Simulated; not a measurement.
# Y_Al in Al2O3 (R-3c), charge +1, part 2 of 2

How does the lattice of Al2O3 (R-3c) respond to Y_Al at charge +1, and which states lie at the filling edge? The model is a cell of 80 host atoms with 1 Al taken out and 1 Y put in.

Plane-wave PAW DFT, PBEsol; relaxation and single points of a defect supercell at fixed charge in a uniform background.

So far: The starting structure; Relaxing the atoms, PBEsol.

**3. Levels and charges at this geometry**

Level of this step: plane-wave PAW DFT, PBEsol; single point of a charged defect supercell on the structure relaxed with PBEsol; PAW set soft_1.

Defect states can disperse in a cell of this size, so the energy is taken again at a 2×2×2 shifted mesh, on the relaxed structure. This run also reports how far each state near the gap is spread, and the spin density at the nuclei.

The sampling is now a 2×2×2 shifted mesh.

File qp1_M1.point/input.yaml:

```yaml
crystal:
  checkpoint: "../qp1_M1.relax.run"
  host: checkpoint
total_charge: 1
basis:
  ecutwfc: 420
  xc_grid: 2
hamiltonian:
  xc: pbesol
  pseudopotentials: { kind: paw, paw: { folder: soft_1 }, xc_functional: pbe }
kpoints:
  mp_grid: { grid: [2, 2, 2], shift: [0.5, 0.5, 0.5] }
magnetization:
  spin_polarized: true
  initial_magnetization: 1
  spin_locking: { lock_magnetization: hard }
scf:
  occupations: { method: fermi_dirac, width: 0.01 }
  max_iter: 60
output:
  forces: true
  eigenvalues: true
  charged_corrections:
    epsilon: [3.29, 3.29, 3.26]
    static_epsilon: [9.66, 9.66, 11.75]
    defect_position: [0.426023, 0.426023, 0.426023]
  eigenstates: { localisation: true }
  populations: true
  efg: {}
checkpoint:
  read: "../qp1_M1.relax.run"
  write: "../qp1_M1.point.run"
  compress: false
  write_wavefunctions: false
  write_every: 100000
```

The run is started by

```bash
dft run input.yaml --threads 4 --pin off --max-ram 7536MiB --backend cpu --events-out ev --progress --plain --runs-dir out
```

Numbers of over 12 decimals in the logs are rounded to 6 here.

The log of the run:

```text
[...]
crystal.checkpoint: the structure is that of <dir>, a `relax` run, at its step 7: its result, under pbesol at a charge of 1 e; 80 atoms read, 0 with a starting moment; crystal.structure_sha256 for this input is
Y: output.efg is read without spin–orbit coupling, which moves field gradients at and beside such atoms by some per cent and up to a factor of two; PAW files take it under magnetization.noncollinear and magnetization.spin_orbit
[...]
Crystal: 80 atoms, lattice volume = 684.717 Å³
Basis set: ecut = 420 eV, 13355 PW (Γ), exchange–correlation on 144×144×144 points (8 copies of the dense FFT grid, shifted against one another)
Bands: 276, of which v1, the nominal top of the filled ones, is band 196 counted from 1 (195 counted from 0)
Symmetry: 1 space group operations
[...]
k-points: 4 of 8 (time reversal used)
[...]
Stability of the state it starts from, as read at its close in the collinear treatment: not read negative (Ritz values of 1 − χ₀K, real part plus size of imaginary part, from 1.0 to 1.2, by its mixing steps under no symmetry); [...]
Starting moments: Σ|m| = 1 μB on 80 of 80 sites; this step starts from the density that it was given
[...]
iter 1 solved again at ethr=2.12e-6 eV; its pass at ethr=3.10e-3 eV (dr2=8.29e-3 eV) is discarded
[...]
SCF iter  11: F=-47108.716104 eV  HF=-47108.716104 eV  |F-HF|=1.66e-9  |Δ(HF+E_count)|=   1.35e-9  Δρ=4.34e-7 (↑2.55e-7 ↓4.34e-7)  dr2=2.63e-9  dr2_m=1.73e-10  M=1.000 μB ∫|m|=1.075 μB  ethr=2.04e-12  ⟨swp⟩=2.0  Hψ=3798  notcnv=0
SCF 1 converged in 11 iterations: F = -47108.716104 eV  dr2 = 2.63e-9
[...]
SCF converged after 11 iterations
[...]
Magnetization: 1.0000 μB (196.0000 up, 195.0000 down)
Absolute magnetization: 1.0757 μB (∫|ρ↑−ρ↓|, with the PAW one-centre terms)
[...]
Per-site moments (μB) at R_I (Å): [(-0.000391086, 0.769198), (0.011814, 0.852326), (-0.000103159, 0.767961), [... 77 left out ...]
Free energy (F): -47108.716104 eV
[...]
Internal energy: -47108.711089 eV  (E = F + TS)
E sigma→0 (E₀):  -47108.713596 eV
Entropy (-TS):   -0.005015 eV (-0.063 meV/atom)
Fermi energy:    7.886885 (↑ 11.001743, ↓ 7.886868) eV
[...]
--- Forces (eV/Å), atoms counted from 1 ---
  atom   1  Al     0.00313256     0.00556862     0.07033256
  atom   2  Y      0.01082200     0.01180816    -0.00688764
  [... 15 atoms left out ...]
  atom  18  O     -0.02064240    -0.01104359    -0.00163761
  [... 1 atom left out ...]
  atom  20  O     -0.02011856     0.02585991    -0.00746098
  [... 4 atoms left out ...]
  atom  25  O     -0.00657608     0.01303647    -0.00100337
  atom  26  O      0.00879273    -0.00525464    -0.00458186
  [... 6 atoms left out ...]
  atom  33  Al     0.02406761     0.01418298     0.01484717
  [... 13 atoms left out ...]
  atom  47  O      0.01009631    -0.00654034     0.00756612
  [... 1 atom left out ...]
  atom  49  O      0.02223158    -0.03351321    -0.01028951
  [... 13 atoms left out ...]
  atom  63  Al     0.00829503    -0.03760077    -0.01202284
  [... 17 atoms left out ...]
  max |Σ_I F_I| component: 1.05e-5 eV/Å
--- PAW observables at the nuclei: V_zz in 10²¹ V/m², potentials from the cell's mean, atoms counted from 1 ---
  atom   1  Al V_zz =    +0.602888   η = 0.0046   by run symmetry: allowed
            electrostatic potential = -1231.965446 V   contact ρ = 10081.608570 e/Å³   contact ρ_s (e/Å³): all electrons -0.020057, valence -0.020365
  atom   2  Y  V_zz =    +9.990172   η = 0.0446   by run symmetry: allowed
[...]
atom  18  O  V_zz =    -3.681411   η = 0.6753   by run symmetry: allowed
[...]
atom  20  O  V_zz =    +3.240000   η = 0.7243   by run symmetry: allowed
[...]
atom  25  O  V_zz =    -3.786042   η = 0.6781   by run symmetry: allowed
[...]
atom  26  O  V_zz =    +3.206121   η = 0.7329   by run symmetry: allowed
[...]
atom  33  Al V_zz =    -0.708908   η = 0.8807   by run symmetry: allowed
[...]
atom  47  O  V_zz =    -3.672263   η = 0.6776   by run symmetry: allowed
[...]
atom  49  O  V_zz =    +3.345394   η = 0.8133   by run symmetry: allowed
[...]
atom  63  Al V_zz =    -0.695167   η = 0.8525   by run symmetry: allowed
[...]
F Makov-Payne    = n/a  (the rows are of the electrons' constant alone; dft place-levels tells what screens the charge)
[...]
--- Band table (eV; the first three rows and the last of 8) ---
[...]
[... further k-points left out ...]
--- Löwdin populations: 80 sites ---
  site symbol       q [e]    m [muB]
     0     Al      1.7499    -0.0024
     1      Y      9.8831     0.0042
  [... 15 atoms left out ...]
    17      O      6.7146     0.0590
  [... 1 atom left out ...]
    19      O      6.6768     0.0916
  [... 4 atoms left out ...]
    24      O      6.7167     0.0532
    25      O      6.6773     0.0912
  [... 6 atoms left out ...]
    32     Al      1.7436    -0.0039
  [... 13 atoms left out ...]
    46      O      6.7147     0.0592
  [... 1 atom left out ...]
    48      O      6.6828     0.0784
  [... 13 atoms left out ...]
    62     Al      1.7438    -0.0041
  [... 17 atoms left out ...]
  spilling = 0.007618 (of n_electrons = 391.000000)
```

It took 7 min on 4 threads of AMD EPYC 7571, shared host; peak memory 4.1 GiB.

Under PBEsol at a 2×2×2 shifted mesh the largest force component on this structure is 0.07 eV/Å.

States next to the filling edge at the first k-point, on the run's own zero (eigenstates.tsv). The participation number counts the atoms that a state is spread over, of 80; bands count from 0.

```tsv
spin	band	energy (eV)	occupation	participation	largest share on	share
down	188	7.535	1.00	43.6	O49	0.04
down	189	7.558	1.00	31.0	O58	0.08
down	190	7.577	1.00	29.4	O59	0.06
down	191	7.633	1.00	40.8	O80	0.04
down	192	7.695	1.00	19.0	O25	0.12
down	193	7.720	1.00	43.6	O10	0.05
down	194	7.920	0.03	22.7	O80	0.09
down	195	7.957	0.00	19.4	O26	0.09
down	196	14.195	0.00	76.0	Y2	0.03
down	197	14.900	0.00	3.4	Y2	0.53
down	198	14.905	0.00	3.4	Y2	0.52
up	190	7.541	1.00	30.9	O16	0.06
up	191	7.572	1.00	41.6	O10	0.04
up	192	7.629	1.00	20.1	O18	0.11
up	193	7.684	1.00	40.8	O10	0.05
up	194	7.803	1.00	36.7	O47	0.05
up	195	7.817	1.00	28.4	O25	0.06
up	196	14.184	0.00	76.0	Y2	0.03
up	197	14.886	0.00	3.4	Y2	0.53
up	198	14.892	0.00	3.4	Y2	0.53
up	199	15.058	0.00	4.2	Y2	0.48
up	200	15.688	0.00	77.8	O29	0.02
```

Löwdin populations of the atoms near the centre, and their excess over far atoms of the same element, which can also hold differences between inequivalent host sites (the log counts sites from 0):

```tsv
atom	distance from the centre (Å)	electrons	excess
Y2	0.31	9.883	-
O25	2.06	6.717	-0.050
O47	2.06	6.715	-0.052
O18	2.06	6.715	-0.052
O49	2.17	6.683	-0.084
O26	2.17	6.677	-0.089
O20	2.17	6.677	-0.090
Al1	2.63	1.750	0.015
```

The largest moments in the atoms' spheres: O79 0.08, O76 0.08, O20 0.08, O26 0.08, O80 0.07, O49 0.07 μB.

Isotropic hyperfine couplings from the contact spin densities (Fermi contact term with core polarisation, no dipolar part), the largest:

```tsv
atom	isotope	distance from the centre (Å)	contact spin density (e/Å³)	A (MHz)
Al71	27Al	5.77	-0.0766	-13.2
Al63	27Al	2.88	-0.0364	-6.3
Al33	27Al	2.88	-0.0347	-6.0
Al53	27Al	2.88	-0.0336	-5.8
Y2	89Y	0.31	-0.178	5.8
O20	17O	2.17	0.0547	-4.9
O26	17O	2.17	0.0538	-4.8
Al34	27Al	3.55	-0.0275	-4.8
Al64	27Al	3.55	-0.0275	-4.8
Al54	27Al	3.55	-0.0240	-4.1
```

From the caveats of place-levels on the PBEsol run of this state at a 2×2×2 shifted mesh, each cut to its opening words:

- charge +1 (1 μB): it parts from the run at its places by a charge that spreads by about 2.4 Å along one vector (1.4 Å or more is wide), by its potential at epsilon [3.29, 3.29, [...]
- charge +1 (1 μB): a band-filling correction moves a carrier to the host's band edge, which changes its energy by -0.031 eV
- charge +1 (1 μB): its alignment with the host at atomic sites is doubtful: the mean over the far sites moves by -0.0731 eV from their farther parts to their nearer, more than [...]
- charge +1 (1 μB): its displacements don't fall off away from the defect: farther atoms stand 0.019 Å off the host's places

**4. What came out**

```json
{
  "charge": "+1",
  "total moment": "1.00 μB, locked in the input",
  "energy gained in the first finished relaxation of this state as set up": "6.16 eV, from the randomly displaced start",
  "largest displacement from the ideal sites": "0.34 Å",
  "neighbours of Y2": "O 2.07, O 2.07, O 2.07, O 2.28, O 2.28, O 2.28 Å",
  "move of Y2 off its site": "0.31 Å",
  "states at the filling edge": "filled in part",
  "largest moment in an atom's sphere": "0.08 μB on O79; 3 others come within a tenth of that"
}
```

In words: At charge +1 the cell relaxes by 6.16 eV from its start (a figure that depends in part on that start) in its first finished relaxation; after the last one (PBEsol) atoms stand up to 0.34 Å from the ideal sites. place-levels (PBEsol) holds charge +1 at 1 μB, and puts (+1/0) at 0.00 eV (with band filling) above the valence top, with a gap of 6.04 eV. The energy fell by 6.156 eV from the randomly displaced start; against the sites as typed, O20 ends farthest off, by 0.34 Å, once the mean shift is taken out. Against a neutral run at the same places, place-levels reads the difference in charge as wide (2.36 Å where it is widest against the cell, wide from 1.36 Å); the carrier so read can be that of either run. Under PBEsol at a 2×2×2 shifted mesh, some levels at the filling edge are filled in part, under a smearing of 0.01 eV. Under PBEsol at a 2×2×2 shifted mesh, the place-levels run that reads this state adds a band-filling term of -0.03 eV, which it does where it finds carriers beyond a band edge of the host. Under PBEsol the spin or a carrier reads as spread out; as far as it is, those hyperfine couplings shrink as the cell grows and aren't those of a centre alone. Keep in mind: PBEsol makes the gap too small and tends to spread out bound carriers.

[Logs are printed without paths, hosts, clocks, repeated set-up lines and the standing remarks that a program may print on its own settings, such as how far it seeks lower states.]

[Hosts, paths, dates, database ids (printed as entryN), source tags and the programs' standing remarks are cut or masked in the printed files.]

[A defect's name tells the site on which it was built; relaxed atoms can leave that site.]

[For some hosts the program warned that the k-mesh of the response run may be too coarse for force constants and the static dielectric constant; such warnings are not shown here.]
